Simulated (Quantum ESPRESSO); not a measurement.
# Hf (Hafnium): functionals and potentials for phonons, part 4 of 4

Aim: how far do the phonons of Hf (Hafnium) hang on the functional and the potentials?

Quantum ESPRESSO 7.5; DFT LDA, scalar-relativistic, plane waves, PseudoDojo norm-conserving pseudopotentials.

So far. Step 10 (Modes with the sum rule, PBE, PseudoDojo NC): With PBE and PseudoDojo NC the highest optical mode lies at 99 cm⁻¹, -12.8 % from the first level, in a cell 9.5 % larger. Step 15 (Linear response at Γ, PBEsol, PseudoDojo NC): The acoustic modes at Γ come out as far as 3.5 cm⁻¹ from zero, where they should vanish, a small numerical error.

### Step 16. Modes with the sum rule, PBEsol, PseudoDojo NC (continued)

Level of this step: DFT PBEsol, scalar-relativistic, plane waves, PseudoDojo norm-conserving pseudopotentials (Quantum ESPRESSO).

Unit eigenvectors of the mass-weighted matrix after the sum rule; no LO-TO term. Modes at Γ:

| mode | frequency (cm⁻¹) | symmetry |
| --- | --- | --- |
| 1 | 0.0 | acoustic |
| 2 | 0.0 | acoustic |
| 3 | 0.0 | acoustic |
| 4 | 78.0 | E2g |
| 5 | 78.0 | E2g |
| 6 | 106.3 | B1g |

Displacements in mode 4 (78.0 cm⁻¹), the largest set to 1:
```
Hf1  0.00  1.00  0.00
Hf2  0.00 -1.00  0.00
```

Displacements in mode 6 (106.3 cm⁻¹), the largest set to 1:
```
Hf1  0.00  0.00  1.00
Hf2  0.00  0.00 -1.00
```

With PBEsol and PseudoDojo NC the highest optical mode lies at 106 cm⁻¹, -6.7 % from the first level, in a cell 5.3 % larger.

### Step 17. A frozen mode, PBEsol, PseudoDojo NC

The atoms are moved along one mode, by 0.015 Å at most in any Cartesian component, and the restoring forces give its frequency without the response code: a check of the response kernel of this functional.

frozen.in

```
&CONTROL
  calculation = 'scf'
  prefix      = 'x'
  outdir      = './tmp'
  pseudo_dir  = './pseudo'
  tprnfor     = .true.
/
&SYSTEM
  ibrav       = 0
  nat         = 2
  ntyp        = 1
  ecutwfc     = 58.0
  occupations = 'smearing'
  smearing    = 'mv'
  degauss     = 0.02
/
&ELECTRONS
  conv_thr         = 1.0d-11
  mixing_beta      = 0.7
  electron_maxstep = 100
/
ATOMIC_SPECIES
 Hf    178.4900  Hf.upf
CELL_PARAMETERS angstrom
     3.162877987    0.000000000    0.000000000
    -1.581438993    2.739132685    0.000000000
     0.000000000    0.000000000    5.003253778
ATOMIC_POSITIONS crystal
 Hf     0.333333333   0.666666667   0.252998049
 Hf     0.666666667   0.333333333   0.747001951
K_POINTS automatic
 15 15 8 0 0 0
```

Command:

```sh
OMP_NUM_THREADS=1 mpirun -n 4 pw.x -nk 4 -in frozen.in > frozen.out
```

What it wrote:

```text
[banners, grids, parts of the stress and lines that vanish by symmetry left out]
[banner, memory and clock lines left out]
Program PWSCF v.7.5

[...]
kinetic-energy cutoff     =      58.0000  Ry
     charge density cutoff     =     232.0000  Ry
     scf convergence threshold =      1.0E-11
[...]
Exchange-correlation= PBESOL
                           (   1   4  10   8   0   0   0)
[...]
12 Sym. Ops., with inversion, found
[...]
number of k points=   192  Marzari-Vanderbilt smearing, width (Ry)=  0.0200
[...]
End of self-consistent calculation
[...]
the Fermi energy is    14.9934 ev
!    total energy              =    -225.52647678 Ry
[...]
convergence has been achieved in  11 iterations
[...]
atom    1 type  1   force =     0.00000000    0.00000000   -0.00442212
     atom    2 type  1   force =     0.00000000    0.00000000    0.00442212
     Total force =     0.006254     Total SCF correction =     0.000012

     XML data file, charge density, pseudopotentials, collected wavefunctions
```

Wall time 38 s (4 MPI ranks of Intel Xeon at 2.70GHz, shared host); 2.5 min of CPU time.

Numbers from this step:

```
frequency from the forces      : 107.5 cm⁻¹
frequency from linear response : 106.3 cm⁻¹
```

The forces give 107.5 cm⁻¹ against 106.3 cm⁻¹ from linear response after the sum rule.

### Step 18. Check by a frozen phonon, PBEsol, PseudoDojo NC

The atoms are moved along one mode, by 0.015 Å at most in any Cartesian component, and the restoring forces give its frequency without the response code: a check of the response kernel of this functional.

Changes to frozen.in since step 17:

```diff
@@ -28,4 +28,4 @@
 ATOMIC_POSITIONS crystal
- Hf     0.333333333   0.666666667   0.252998049
- Hf     0.666666667   0.333333333   0.747001951
+ Hf     0.336071426   0.672142853   0.250000000
+ Hf     0.663928574   0.327857147   0.750000000
 K_POINTS automatic
```

What it wrote:

```text
[banners, grids, parts of the stress and lines that vanish by symmetry left out]
[banner, memory and clock lines left out]
Program PWSCF v.7.5

[...]
kinetic-energy cutoff     =      58.0000  Ry
     charge density cutoff     =     232.0000  Ry
     scf convergence threshold =      1.0E-11
[...]
Exchange-correlation= PBESOL
                           (   1   4  10   8   0   0   0)
[...]
8 Sym. Ops., with inversion, found ( 4 have fractional translation)
[...]
number of k points=   320  Marzari-Vanderbilt smearing, width (Ry)=  0.0200
[...]
c_bands:  1 eigenvalues not converged
[...]
End of self-consistent calculation
[...]
the Fermi energy is    14.9921 ev
!    total energy              =    -225.52653401 Ry
[...]
convergence has been achieved in   8 iterations
[...]
atom    1 type  1   force =    -0.00000000   -0.00236700    0.00000000
     atom    2 type  1   force =     0.00000000    0.00236700    0.00000000
     Total force =     0.003347     Total SCF correction =     0.000000

     XML data file, charge density, pseudopotentials, collected wavefunctions
```

It took 58 s on 4 MPI ranks.

This step gave:

| Property | Result |
| --- | --- |
| frequency from the forces | 78.6 cm⁻¹ |
| frequency from linear response | 78 cm⁻¹ |

The forces give 78.6 cm⁻¹ against 78.0 cm⁻¹ from linear response after the sum rule.

### Step 19. All levels side by side

Crystal sum rule. Levels:

| functional | potentials | ecutwfc (Ry) | k mesh | volume (Å³/atom) | pressure (GPa) | gap (eV) | optical mode 1 (cm⁻¹) | optical mode 2 (cm⁻¹) | optical mode 3 (cm⁻¹) | mean ε∞ | CPU time (s) |
| --- | --- | --- | --- | --- | --- | --- | --- | --- | --- | --- | --- |
| LDA | PseudoDojo norm-conserving | 58 | 15x15x8 | 20.58 | -0.01 | 0 | 72.12 | 72.12 | 113.9 | – | 1780 |
| PBE | PseudoDojo norm-conserving | 58 | 15x15x8 | 22.53 | 0 | 0 | 80.95 | 80.95 | 99.3 | – | 1970 |
| PBEsol | PseudoDojo norm-conserving | 58 | 15x15x8 | 21.67 | 0 | 0 | 78.04 | 78.04 | 106.3 | – | 1612 |

### Step 20. Outcome

```
space group after relaxation                                                        : P6_3/mmc
volume per atom                                                                     : 20.6 Å³
highest optical zone-centre mode (no LO-TO term)                                    : 113.9 cm⁻¹
lowest optical zone-centre mode                                                     : 72.1 cm⁻¹
imaginary optical modes at the zone centre, first level (no q mesh in this session) : none
highest listed optical mode, LDA with PseudoDojo NC                                 : 113.9 cm⁻¹
highest listed optical mode, PBE with PseudoDojo NC                                 : 99.3 cm⁻¹
highest listed optical mode, PBEsol with PseudoDojo NC                              : 106.3 cm⁻¹
```

In words: Counted from their means, the levels span 9.0 % in volume and 13.7 % in the highest listed mode. Levels with a larger cell give a softer mode. At the LDA level the optical modes of Hf (Hafnium) at the zone centre run from 72 to 114 cm⁻¹. These are harmonic frequencies at zero temperature: anharmonic shifts and linewidths and thermal expansion are left out. Spin-orbit coupling is left out, which can matter for the heavy elements here. In a metal the frequencies hang on the k mesh and the smearing, most of all near Kohn anomalies.

[Host names and launcher messages were left out of these logs when they were recorded.]

[Logs are printed without paths, hosts, clocks, repeated set-up lines and the standing remarks that a program may print on its own settings, such as how far it seeks lower states.]

[Hosts, paths, dates, database ids (printed as entryN), source tags and the programs' standing remarks are cut or masked in the printed files.]
